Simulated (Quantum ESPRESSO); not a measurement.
## KFeF3: a ladder in the k mesh

Aim: see how far moments and order energies of KFeF3 move with the k mesh, and what each rung costs.

Calculated with Quantum ESPRESSO 7.5; PBEsol with U = 4.5 eV on Fe d (ortho-atomic projectors); plane waves with GBRV 1.5 PBEsol potentials, no spin-orbit coupling (settings of the first rung).

**1. The structure**

Symmetry: Pm-3m, No. 221, cubic system. The conventional cell has a = 4.120 Å, b = 4.120 Å, c = 4.120 Å, α = 90.00°, β = 90.00°, γ = 90.00°. Nearest to K lie 12 F at 2.91 Å. Nearest to Fe lie 6 F at 2.06 Å. Nearest to F lie 2 Fe at 2.06 Å and 4 K at 2.91 Å. Farther neighbours and most contacts between anions are not listed.

Structure file:

```cif
data_structure
_symmetry_space_group_name_H-M 'Pm-3m'
_symmetry_Int_Tables_number 221
_cell_length_a 4.1198
_cell_length_b 4.1198
_cell_length_c 4.1198
_cell_angle_alpha 90.000
_cell_angle_beta 90.000
_cell_angle_gamma 90.000
_cell_volume 69.92
loop_
_atom_site_label
_atom_site_type_symbol
_atom_site_symmetry_multiplicity
_atom_site_Wyckoff_symbol
_atom_site_fract_x
_atom_site_fract_y
_atom_site_fract_z
_atom_site_occupancy
K1 K 1 b 0.50000 0.50000 0.50000 1
Fe1 Fe 1 a 0.00000 0.00000 0.00000 1
F1 F 3 d 0.50000 0.00000 0.00000 1
```

The cell comes from the Crystallography Open Database.

**2. Rung 1, start ferro +**

pw.in reads:

```
&CONTROL
  calculation = 'scf'
  prefix = 'pwscf'
  outdir = './tmp'
  pseudo_dir = './pseudo'
  disk_io = 'nowf'
  tprnfor = .true.
  tstress = .true.
/
&SYSTEM
  ibrav = 0
  nat = 5
  ntyp = 3
  ecutwfc = 40
  ecutrho = 280
  nbnd = 34
  occupations = 'smearing'
  smearing = 'fd'
  degauss = 0.00999582
  nspin = 2
  starting_magnetization(1) = 0
  starting_magnetization(2) = 0.25
  starting_magnetization(3) = 0
/
&ELECTRONS
  conv_thr = 1d-08
  electron_maxstep = 150
  mixing_beta = 0.3
/
ATOMIC_SPECIES
K      39.0983 k_pbesol_v1.4.uspp.F.UPF
Fe     55.8450 fe_pbesol_v1.5.uspp.F.UPF
F      18.9984 f_pbesol_v1.4.uspp.F.UPF
CELL_PARAMETERS bohr
   7.7852936882    0.0000000000    0.0000000000
   0.0000000000    7.7852936882    0.0000000000
   0.0000000000    0.0000000000    7.7852936882
ATOMIC_POSITIONS crystal
K       0.5000000000    0.5000000000    0.5000000000
Fe      0.0000000000    0.0000000000    0.0000000000
F       0.5000000000    0.0000000000    0.0000000000
F       0.0000000000    0.5000000000    0.0000000000
F       0.0000000000    0.0000000000    0.5000000000
K_POINTS automatic
2 2 2 0 0 0
HUBBARD {ortho-atomic}
U Fe-3d 4.5000
```

The run is started by

```sh
$ OMP_NUM_THREADS=1 mpirun -n 2 pw.x -in pw.in > pw.out
```

Log:

```text
Program PWSCF v.7.5 starts

     Message from routine setup:
     using ibrav=0 with symmetry is DISCOURAGED, use correct ibrav instead

     R & G space division:  proc/nbgrp/npool/nimage =       2
     Subspace diagonalization in iterative solution of the eigenvalue problem:

     Parallelization info
     --------------------
     sticks:   dense  smooth     PW     G-vecs:    dense   smooth      PW
     Min         676     388    120                18690     8067    1388
     Max         677     389    121                18695     8068    1389
     Sum        1353     777    241                37385    16135    2777

     Using Slab Decomposition

     bravais-lattice index     =            0
     lattice parameter (alat)  =       7.7853  a.u.
     unit-cell volume          =     471.8729 (a.u.)^3
     number of atoms/cell      =            5
     number of atomic types    =            3
     number of electrons       =        46.00
     number of Kohn-Sham states=           34
     kinetic-energy cutoff     =      40.0000  Ry
     charge density cutoff     =     280.0000  Ry
     scf convergence threshold =      1.0E-08
     mixing beta               =       0.3000
     number of iterations used =            8  plain     mixing
     Exchange-correlation= SLA  PW   PSX  PSC
                           (   1   4  10   8   0   0   0)
     Hubbard projectors: ortho-atomic
     Hubbard parameters of DFT+U (Dudarev formulation) in eV:
     U(Fe-3d) =  4.5000

     Internal variables: lda_plus_u =T, lda_plus_u_kind = 0

     Internal variables: orbital_resolved =F, hub_pot_fix =F, apply_U = F

     celldm(1)=   7.785294  celldm(2)=   0.000000  celldm(3)=   0.000000
     celldm(4)=   0.000000  celldm(5)=   0.000000  celldm(6)=   0.000000

     crystal axes: (cart. coord. in units of alat)
               a(1) = (   1.000000   0.000000   0.000000 )
               a(2) = (   0.000000   1.000000   0.000000 )
               a(3) = (   0.000000   0.000000   1.000000 )

     reciprocal axes: (cart. coord. in units 2 pi/alat)
               b(1) = (  1.000000  0.000000  0.000000 )
               b(2) = (  0.000000  1.000000  0.000000 )
               b(3) = (  0.000000  0.000000  1.000000 )

     PseudoPot. # 1 for K  read from file:
     k_pbesol_v1.4.uspp.F.UPF
     Pseudo is Ultrasoft + core correction, Zval =  9.0

     PseudoPot. # 2 for Fe read from file:
     fe_pbesol_v1.5.uspp.F.UPF
     Pseudo is Ultrasoft + core correction, Zval = 16.0

     PseudoPot. # 3 for F  read from file:
     f_pbesol_v1.4.uspp.F.UPF
     Pseudo is Ultrasoft, Zval =  7.0

     atomic species   valence    mass     pseudopotential
     K                 9.00    39.09830     K ( 1.00)
     Fe               16.00    55.84500     Fe( 1.00)
     F                 7.00    18.99840     F ( 1.00)

     Starting magnetic structure
     atomic species   magnetization
     K               0.000
     Fe              0.250
     F               0.000

     48 Sym. Ops., with inversion, found

   Cartesian axes

     site n.     atom                  positions (alat units)
         1        K      tau(   1) = (   0.5000000   0.5000000   0.5000000  )
         2        Fe     tau(   2) = (   0.0000000   0.0000000   0.0000000  )
         3        F      tau(   3) = (   0.5000000   0.0000000   0.0000000  )
         4        F      tau(   4) = (   0.0000000   0.5000000   0.0000000  )
         5        F      tau(   5) = (   0.0000000   0.0000000   0.5000000  )

     number of k points=     4  Fermi-Dirac smearing, width (Ry)=  0.0100
                       cart. coord. in units 2pi/alat
        k(    1) = (   0.0000000   0.0000000   0.0000000), wk =   0.1250000
        k(    2) = (   0.0000000   0.0000000  -0.5000000), wk =   0.3750000
        k(    3) = (   0.0000000  -0.5000000  -0.5000000), wk =   0.3750000
        k(    4) = (  -0.5000000  -0.5000000  -0.5000000), wk =   0.1250000

     Dense  grid:    37385 G-vectors     FFT dimensions: (  45,  45,  45)

     Smooth grid:    16135 G-vectors     FFT dimensions: (  32,  32,  32)

     Check: negative core charge=   -0.000021
     Generating pointlists ...
     new r_m :   0.2917 (alat units)  2.2708 (a.u.) for type    1
     new r_m :   0.2063 (alat units)  1.6057 (a.u.) for type    2
     new r_m :   0.2063 (alat units)  1.6057 (a.u.) for type    3

     Initial potential from superposition of free atoms

     starting charge      44.4963, renormalised to      46.0000

     STARTING HUBBARD OCCUPATIONS:

     =================== HUBBARD OCCUPATIONS ===================
     ------------------------ ATOM    2 ------------------------
     Tr[ns(  2)] (up, down, total) =   5.00000  0.00000  5.00000
     Atomic magnetic moment for atom   2 =   5.00000
     [... lines left out ...]
     Number of occupied Hubbard levels =    5.0000

     Atomic wfc used for Hubbard projectors are orthogonalized

     Starting wfcs are   33 randomized atomic wfcs +    1 random wfcs

     Self-consistent Calculation

     iteration #  1     ecut=    40.00 Ry     beta= 0.30
     Davidson diagonalization with overlap
     ethr =  1.00E-02,  avg # of iterations =  7.1

     =================== HUBBARD OCCUPATIONS ===================
     ------------------------ ATOM    2 ------------------------
     Tr[ns(  2)] (up, down, total) =   4.95959  0.89240  5.85199
     Atomic magnetic moment for atom   2 =   4.06719
     [... lines left out ...]
     Number of occupied Hubbard levels =    5.8520

     Threshold (ethr) on eigenvalues was too large:
     Diagonalizing with lowered threshold

     Davidson diagonalization with overlap
     ethr =  4.28E-04,  avg # of iterations =  2.9

     total energy              =    -452.84695603 Ry
     estimated scf accuracy    <       0.20780629 Ry

     total magnetization       =     4.25 Bohr mag/cell
     absolute magnetization    =     4.27 Bohr mag/cell

     iteration #  2     ecut=    40.00 Ry     beta= 0.30
     Davidson diagonalization with overlap
     ethr =  4.52E-04,  avg # of iterations =  2.6

     total energy              =    -452.88108540 Ry
     estimated scf accuracy    <       0.06595129 Ry

     total magnetization       =     4.00 Bohr mag/cell
     absolute magnetization    =     4.01 Bohr mag/cell

     [... further iterations left out ...]

     iteration # 11     ecut=    40.00 Ry     beta= 0.30
     Davidson diagonalization with overlap
     ethr =  3.45E-10,  avg # of iterations =  3.0

     total energy              =    -452.88526696 Ry
     estimated scf accuracy    <       0.00000003 Ry

     total magnetization       =     4.01 Bohr mag/cell
     absolute magnetization    =     4.04 Bohr mag/cell

     iteration # 12     ecut=    40.00 Ry     beta= 0.30
     Davidson diagonalization with overlap
     ethr =  7.02E-11,  avg # of iterations =  2.6

     Magnetic moment per site  (integrated on atomic sphere of radius R)
     atom   1 (R=0.292)  charge=  7.6781  magn= -0.0024
     atom   2 (R=0.206)  charge= 13.3194  magn=  3.5020
     atom   3 (R=0.206)  charge=  6.6129  magn=  0.0705
     atom   4 (R=0.206)  charge=  6.6129  magn=  0.0705
     atom   5 (R=0.206)  charge=  6.6129  magn=  0.0705

     End of self-consistent calculation

     =================== HUBBARD OCCUPATIONS ===================
     ------------------------ ATOM    2 ------------------------
     Tr[ns(  2)] (up, down, total) =   4.96814  1.17196  6.14010
     Atomic magnetic moment for atom   2 =   3.79618
     [... lines left out ...]
     Number of occupied Hubbard levels =    6.1401

     [... lines left out ...]
     the Fermi energy is     8.5054 ev

!    total energy              =    -452.88526703 Ry
     estimated scf accuracy    <          1.3E-09 Ry
     smearing contrib. (-TS)   =      -0.01087137 Ry
     internal energy E=F+TS    =    -452.87439566 Ry

     The total energy is F=E-TS. E is the sum of the following terms:
     one-electron contribution =    -286.95661894 Ry
     hartree contribution      =     164.26022348 Ry
     xc contribution           =     -65.69719409 Ry
     ewald contribution        =    -264.61821481 Ry
     Hubbard energy            =       0.13740869 Ry

     total magnetization       =     4.01 Bohr mag/cell
     absolute magnetization    =     4.04 Bohr mag/cell

     convergence has been achieved in  12 iterations

     Forces acting on atoms (cartesian axes, Ry/au):

     atom    1 type  1   force =     0.00000000    0.00000000    0.00000000
     atom    2 type  2   force =     0.00000000    0.00000000    0.00000000
     atom    3 type  3   force =     0.00000000    0.00000000    0.00000000
     atom    4 type  3   force =     0.00000000    0.00000000    0.00000000
     atom    5 type  3   force =     0.00000000    0.00000000    0.00000000

     Total force =     0.000000     Total SCF correction =     0.000000

     Computing stress (Cartesian axis) and pressure

          total   stress  (Ry/bohr**3)                   (kbar)     P=      -18.69
  -0.00012706   0.00000000   0.00000000          -18.69        0.00        0.00
   0.00000000  -0.00012706   0.00000000            0.00      -18.69        0.00
   0.00000000   0.00000000  -0.00012706            0.00        0.00      -18.69

=------------------------------------------------------------------------------=
   JOB DONE.
=------------------------------------------------------------------------------=
```

Elapsed: 13 s, on 2 MPI ranks of Arm Neoverse V1, shared host; peak memory 0.27 GiB.

Spin moment in the atom's sphere by atom:

| atom | spin moment in the atom's sphere (μB) |
| --- | --- |
| K1 | 0.00 |
| Fe2 | 3.50 |
| F3 | 0.07 |
| F4 | 0.07 |
| F5 | 0.07 |

This step gave:

```yaml
magnetization: 4.006 μB
final_state: ferromagnetic
```

**3. Rung 1, start antiferro q=(1/2,1/2,1/2) +-**

The wavevector q is in fractions of the reciprocal vectors of the crystal's primitive cell, as the cells of these inputs are built from it; moments change sign between cells as cos(2π q·R).

pw.in reads:

```
&CONTROL
  calculation = 'scf'
  prefix = 'pwscf'
  outdir = './tmp'
  pseudo_dir = './pseudo'
  disk_io = 'nowf'
  tprnfor = .true.
  tstress = .true.
/
&SYSTEM
  ibrav = 0
  nat = 10
  ntyp = 4
  ecutwfc = 40
  ecutrho = 280
  nbnd = 60
  occupations = 'smearing'
  smearing = 'fd'
  degauss = 0.00999582
  nspin = 2
  starting_magnetization(1) = 0
  starting_magnetization(2) = 0.25
  starting_magnetization(3) = -0.25
  starting_magnetization(4) = 0
/
&ELECTRONS
  conv_thr = 2d-08
  electron_maxstep = 150
  mixing_beta = 0.3
/
ATOMIC_SPECIES
K      39.0983 k_pbesol_v1.4.uspp.F.UPF
Fe1    55.8450 fe_pbesol_v1.5.uspp.F.UPF
Fe2    55.8450 fe_pbesol_v1.5.uspp.F.UPF
F      18.9984 f_pbesol_v1.4.uspp.F.UPF
CELL_PARAMETERS bohr
  15.5705873765    0.0000000000    0.0000000000
   7.7852936882    7.7852936882    0.0000000000
   7.7852936882    0.0000000000    7.7852936882
ATOMIC_POSITIONS crystal
K       0.7500000000    0.5000000000    0.5000000000
K       0.2500000000    0.5000000000    0.5000000000
Fe1     0.0000000000    0.0000000000    0.0000000000
Fe2     0.5000000000    0.0000000000    0.0000000000
F       0.2500000000    0.0000000000    0.0000000000
F       0.7500000000    0.0000000000    0.0000000000
F       0.7500000000    0.5000000000    0.0000000000
F       0.2500000000    0.5000000000    0.0000000000
F       0.7500000000    0.0000000000    0.5000000000
F       0.2500000000    0.0000000000    0.5000000000
K_POINTS automatic
1 2 2 0 0 0
HUBBARD {ortho-atomic}
U Fe1-3d 4.5000
U Fe2-3d 4.5000
```

Log:

```text
     [... lines left out ...]
Program PWSCF v.7.5 starts
     [... lines left out ...]
     number of atoms/cell      =           10
     [... lines left out ...]
     number of electrons       =        92.00
     number of Kohn-Sham states=           60
     kinetic-energy cutoff     =      40.0000  Ry
     charge density cutoff     =     280.0000  Ry
     scf convergence threshold =      2.0E-08
     [... lines left out ...]
     48 Sym. Ops., with inversion, found
     [... lines left out ...]
     number of k points=     2  Fermi-Dirac smearing, width (Ry)=  0.0100
     [... lines left out ...]
     iteration # 15     ecut=    40.00 Ry     beta= 0.30
     [... lines left out ...]
     Magnetic moment per site  (integrated on atomic sphere of radius R)
     atom   1 (R=0.146)  charge=  7.6782  magn= -0.0000
     atom   2 (R=0.146)  charge=  7.6782  magn= -0.0000
     atom   3 (R=0.103)  charge= 13.3311  magn=  3.4434
     atom   4 (R=0.103)  charge= 13.3309  magn= -3.4435
     atom   5 (R=0.103)  charge=  6.6136  magn= -0.0000
     atom   6 (R=0.103)  charge=  6.6136  magn= -0.0000
     atom   7 (R=0.103)  charge=  6.6136  magn= -0.0000
     atom   8 (R=0.103)  charge=  6.6136  magn= -0.0000
     atom   9 (R=0.103)  charge=  6.6136  magn= -0.0000
     atom  10 (R=0.103)  charge=  6.6136  magn= -0.0000
     [... lines left out ...]
     Tr[ns(  3)] (up, down, total) =   4.95742  1.19469  6.15211
     [... lines left out ...]
     Tr[ns(  4)] (up, down, total) =   1.19452  4.95741  6.15193
     [... lines left out ...]
     the Fermi energy is     8.6548 ev
!    total energy              =    -905.76340909 Ry
     estimated scf accuracy    <       0.00000002 Ry
     smearing contrib. (-TS)   =      -0.03827214 Ry
     [... lines left out ...]
     total magnetization       =    -0.00 Bohr mag/cell
     absolute magnetization    =     7.64 Bohr mag/cell
     convergence has been achieved in  15 iterations
     [... lines left out ...]
     Total force =     0.000058     Total SCF correction =     0.000367
     [... lines left out ...]
          total   stress  (Ry/bohr**3)                   (kbar)     P=      -14.81
     [... lines left out ...]
```

Run time: 48 s. Hardware: 2 MPI ranks; peak memory 0.46 GiB.

Spin moment in the atom's sphere by atom:

| atom | spin moment in the atom's sphere (μB) |
| --- | --- |
| K1 | 0.00 |
| K2 | 0.00 |
| Fe3 | 3.44 |
| Fe4 | -3.44 |
| F5 | 0.00 |
| F6 | 0.00 |
| F7 | 0.00 |
| F8 | 0.00 |
| F9 | 0.00 |
| F10 | 0.00 |

Numbers from this step:

```
magnetization : 0 μB
final state   : antiferromagnetic
```

**4. Rung 3, start ferro +**

pw.in reads:

```
&CONTROL
  calculation = 'scf'
  prefix = 'pwscf'
  outdir = './tmp'
  pseudo_dir = './pseudo'
  disk_io = 'nowf'
  tprnfor = .true.
  tstress = .true.
/
&SYSTEM
  ibrav = 0
  nat = 5
  ntyp = 3
  ecutwfc = 40
  ecutrho = 280
  nbnd = 34
  occupations = 'smearing'
  smearing = 'fd'
  degauss = 0.00999582
  nspin = 2
  starting_magnetization(1) = 0
  starting_magnetization(2) = 0.25
  starting_magnetization(3) = 0
/
&ELECTRONS
  conv_thr = 1d-08
  electron_maxstep = 150
  mixing_beta = 0.3
/
ATOMIC_SPECIES
K      39.0983 k_pbesol_v1.4.uspp.F.UPF
Fe     55.8450 fe_pbesol_v1.5.uspp.F.UPF
F      18.9984 f_pbesol_v1.4.uspp.F.UPF
CELL_PARAMETERS bohr
   7.7852936882    0.0000000000    0.0000000000
   0.0000000000    7.7852936882    0.0000000000
   0.0000000000    0.0000000000    7.7852936882
ATOMIC_POSITIONS crystal
K       0.5000000000    0.5000000000    0.5000000000
Fe      0.0000000000    0.0000000000    0.0000000000
F       0.5000000000    0.0000000000    0.0000000000
F       0.0000000000    0.5000000000    0.0000000000
F       0.0000000000    0.0000000000    0.5000000000
K_POINTS automatic
4 4 4 0 0 0
HUBBARD {ortho-atomic}
U Fe-3d 4.5000
```

The run is started by

```sh
$ OMP_NUM_THREADS=1 mpirun -n 2 pw.x -nk 2 -in pw.in > pw.out
```

Log:

```text
     [... lines left out ...]
Program PWSCF v.7.5 starts
     [... lines left out ...]
     number of atoms/cell      =            5
     [... lines left out ...]
     number of electrons       =        46.00
     number of Kohn-Sham states=           34
     kinetic-energy cutoff     =      40.0000  Ry
     charge density cutoff     =     280.0000  Ry
     scf convergence threshold =      1.0E-08
     [... lines left out ...]
     48 Sym. Ops., with inversion, found
     [... lines left out ...]
     number of k points=    10  Fermi-Dirac smearing, width (Ry)=  0.0100
     [... lines left out ...]
     iteration # 11     ecut=    40.00 Ry     beta= 0.30
     [... lines left out ...]
     Magnetic moment per site  (integrated on atomic sphere of radius R)
     atom   1 (R=0.292)  charge=  7.6781  magn= -0.0021
     atom   2 (R=0.206)  charge= 13.3242  magn=  3.4927
     atom   3 (R=0.206)  charge=  6.6134  magn=  0.0673
     atom   4 (R=0.206)  charge=  6.6134  magn=  0.0673
     atom   5 (R=0.206)  charge=  6.6134  magn=  0.0673
     [... lines left out ...]
     Tr[ns(  2)] (up, down, total) =   4.96800  1.17292  6.14092
     [... lines left out ...]
     the Fermi energy is     8.5646 ev
!    total energy              =    -452.88164969 Ry
     estimated scf accuracy    <          8.8E-09 Ry
     smearing contrib. (-TS)   =      -0.01431583 Ry
     [... lines left out ...]
     total magnetization       =     4.00 Bohr mag/cell
     absolute magnetization    =     4.03 Bohr mag/cell
     convergence has been achieved in  11 iterations
     [... lines left out ...]
     Total force =     0.000000     Total SCF correction =     0.000000
     [... lines left out ...]
          total   stress  (Ry/bohr**3)                   (kbar)     P=      -14.91
     [... lines left out ...]
```

It took 20 s on 2 MPI ranks; peak memory 0.31 GiB; 40 s of CPU time.

Numbers from this step:

- magnetization: 4.001 μB
- final state: ferromagnetic
- largest moment: 3.493 μB

(Continued in part 2 of 2.)

[Logs and program files are shortened in this print: banners, set-up blocks, solver, clock and traceback lines can be left out without a mark of their own.]

[Logs are printed without paths, hosts, clocks, repeated set-up lines and the standing remarks that a program may print on its own settings, such as how far it seeks lower states.]

[Hosts, paths, dates, database ids (printed as entryN), source tags and the programs' standing remarks are cut or masked in the printed files.]

[Where a cell is said to come from a database of computed structures, the database is the Materials Project.]
